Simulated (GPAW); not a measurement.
# Al2Au: plasmons and their dispersion

What would EELS show for Al2Au at finite q?

Method: DFT, PBE, plane-wave PAW (GPAW data sets), scalar-relativistic, RPA, finite momentum transfer, in GPAW 26.7.0.

## 1. The starting structure

Symmetry: Fm-3m, No. 225, cubic system. Conventional cell: a = 6.000 Å, b = 6.000 Å, c = 6.000 Å, α = 90.00°, β = 90.00°, γ = 90.00°. Au has 8 Al at 2.60 Å nearest. Nearest to Al lie 4 Au at 2.60 Å. Farther neighbours are not listed.

Coordinates:

```
Au Al
1.0
     0.00000    3.00000    3.00000
     3.00000    0.00000    3.00000
     3.00000    3.00000    0.00000
Au Al
1 2
Cartesian
  0.0000 0.0000 0.0000
  4.5000 4.5000 4.5000
  1.5000 1.5000 1.5000
```

## 2. Bands for the response

At the fixed density, many empty bands are solved on the mesh of the response, since the spectrum sums over them.

This step: DFT, PBE, plane-wave PAW (GPAW data sets), scalar-relativistic, bands at fixed density (GPAW 26.7.0).

Contents of nscf.py:

```python
from ase.dft.bandgap import bandgap
from gpaw import GPAW, FermiDirac

calc = GPAW('gs.gpw').fixed_density(kpts={'size': (13, 13, 13), 'gamma': True}, nbands=56, convergence={'bands': 50},
                                    occupations=FermiDirac(0.05), txt='nscf.txt')
print('gap (eV)', bandgap(calc, output=None)[0])
print('direct gap (eV)', bandgap(calc, direct=True, output=None)[0])
print('top band over the Fermi level (eV)', min(calc.get_eigenvalues(kpt=k)[49] for k in range(len(calc.get_ibz_k_points()))) - calc.get_fermi_level())
calc.write('full.gpw', mode='all')
```

The run is started by

```bash
> OMP_NUM_THREADS=1 python nscf.py
```

Numbers of over 12 decimals in the logs are rounded to 6 here.

Output:

```text
Diagonalizing LCAO Hamiltonian
Converting LCAO to pw mode
convergence criteria:
- Maximum integral of absolute [eigenst]ate change: 4e-08 eV^2 / valence electron
maximum number of iterations: 150

SCF iterations
|iter     |      energy | eigst |  dens |
|iter:   1||             | +3.86 |       |
|iter:   2||             | +2.58 |       |
|iter:   3||             | +1.58 |       |
[...]
|iter:  12||             | -6.58 |       |
|iter:  13||             | -7.05 |       |
|iter:  14||             | -7.50c|       |
SCF steps: 14
  __  _  _
 | _ |_)|_||  |
 |__||  | ||/\| - 26.7.0

Versions:
  Python: 3.12.14
  ASE:    3.29.0
  Numpy:  2.5.5
  Scipy:  1.18.1
  Libxc:  7.0.0

Input parameters:
  mode=PW(ecut=500.0),
  convergence={'bands': 50},
  gpts=array([24, 24, 24]),
  kpts=MonkhorstPack(size=(13, 13, 13), gamma=True),
  maxiter=150,
  nbands=56,
  occupations=Occupations(name='fermi-dirac', width=0.05, fixmagmom=False),
  parallel={},
  xc=XC(name='PBE')

--- standard output ---
gap (eV) 0.0
direct gap (eV) 0.0
top band over the Fermi level (eV) 37.094873
```

It took 2.9 min on 1 thread of Arm Neoverse V2, shared host; peak memory 0.28 GiB.

## 3. Loss at finite momentum

At finite momentum transfer the loss function −Im 1/ε shows plasmons and single-particle transitions.

This step: DFT, PBE, plane-wave PAW (GPAW data sets), scalar-relativistic, RPA, finite momentum transfer (GPAW 26.7.0).

Contents of eels.py:

```python
import numpy as np
from gpaw.response.df import DielectricFunction

df = DielectricFunction('full.gpw', frequencies={'type': 'nonlinear', 'domega0': 0.03, 'omega2': 8},
                        ecut=50,
                        eta=0.15,
                        nbands=50,
                        txt='df.txt')
for i, q_c in enumerate([[0.0769230769, 0.0000000000, 0.0000000000], [0.1538461538, 0.0000000000, 0.0000000000], [0.2307692308, 0.0000000000, 0.0000000000], [0.3076923077, 0.0000000000, 0.0000000000], [0.3846153846, 0.0000000000, 0.0000000000]]):
    df.get_eels_spectrum(xc='RPA', q_c=np.array(q_c), filename=f'eels_{i}.csv')
```

The run is started by

```bash
> OMP_NUM_THREADS=1 python eels.py
```

Output:

```text
Using integrator: PointIntegrator
NonLinearFrequencyDescriptor(from 0.000 to 52.232 eV, 471 points)
Nonperiodic BCs:  [False False False]
Using integrator: PointIntegrator
NonLinearFrequencyDescriptor(from 0.000 to 52.232 eV, 471 points)
Nonperiodic BCs:  [False False False]
Using integrator: PointIntegrator

Calculating chi0 body with:
    Ground state adapter containing:
    Number of spins: 1
    Number of kpoints: 2197
    Number of irreducible kpoints: 84
    Number of completely occupied states: 6
    Number of partially occupied states: 9

    Linear response parametrization:
    q_c: [0.0769230769, 0.0, 0.0]
    Number of frequency points: 471
    Planewave cutoff: 50.0
    Number of bands: 50
    Number of planewaves: 55
    Broadening (eta): 0.15

Integrating chi0 body.

Symmetries of q_c:
    Direct symmetries (Uq -> q): 6
    Indirect symmetries (TUq -> q): 0
In total 6 allowed symmetries.

455 groups of equivalent kpoints. 79.289941% reduction.

Integral kind: spectral function
```

Wall time 3.8 min (1 thread); peak memory 0.3 GiB.

This step gave:

```
centre of weight of the strongest loss peak in the window : 17.33 eV
```

The momentum lies along (-0.58, 0.58, 0.58); sum at mesh points, not converged in k. Table of loss function −Im 1/ε(q,E) by energy loss; read off at these points:

```
energy loss (eV)  q = 0.14 Å⁻¹  q = 0.28 Å⁻¹  q = 0.42 Å⁻¹  q = 0.56 Å⁻¹  q = 0.70 Å⁻¹
             0.0             0             0             0             0             0
             2.0        0.0561        0.0578        0.0883        0.0762        0.0529
             4.0        0.0792        0.0638        0.0498        0.0444        0.0467
             6.0         0.164         0.136         0.110         0.115         0.101
             8.0         0.409         0.346         0.268         0.231         0.185
            10.0         0.446         0.407         0.367         0.298         0.238
            12.0         0.658         0.630         0.593         0.519         0.434
            14.0          1.09          1.04         0.976         0.931         0.813
            16.0          1.96          1.88          1.76          1.59          1.43
            16.6          2.04          1.90          1.86          1.86          1.68
            17.1          2.04          2.09          2.14          2.02          1.79
            17.2          2.05          2.08          2.13          1.98          1.78
            18.0          1.65          1.76          1.84          1.72          1.67
            20.0          1.30          1.23          1.20          1.18          1.17
            22.0         0.917         0.913         0.912         0.903         0.912
            24.0         0.765         0.781         0.772         0.780         0.810
            26.0         0.574         0.582         0.612         0.674         0.713
            28.0         0.407         0.408         0.432         0.470         0.498
            30.0         0.416         0.437         0.465         0.485         0.514
            32.0         0.344         0.348         0.352         0.357         0.363
            34.0         0.351         0.352         0.343         0.333         0.329
            36.0         0.279         0.294         0.307         0.316         0.315
```

The loss function −Im 1/ε(q,E) (q = 0.14 Å⁻¹) has its highest peak at 16.6 eV.

## 4. Summary of results

* centre of weight of the strongest loss peak in the window (loss at finite momentum, q = 0.14 per Å): 17.3 eV

**Reading.** At q = 0.14 Å⁻¹ the loss function has distinct maxima near 8.4 eV and 16.7 eV. Loss at finite momentum: the centre of weight of the main loss peak, taken over the points above half height, moves from 17.3 eV at q = 0.14 Å⁻¹ to 17.7 eV at 0.70 Å⁻¹. Heights and fine structure depend on the k-mesh and the broadening typed. Spin-orbit coupling is left out although heavy atoms are present. The window ends at 36 eV, and stronger loss can lie above it. 

[Machine, clock and banner lines and Python warnings are left out of the logs.]

[Logs are printed without paths, hosts, clocks, repeated set-up lines and the standing remarks that a program may print on its own settings, such as how far it seeks lower states.]

[Hosts, paths, dates, database ids (printed as entryN), source tags and the programs' standing remarks are cut or masked in the printed files.]
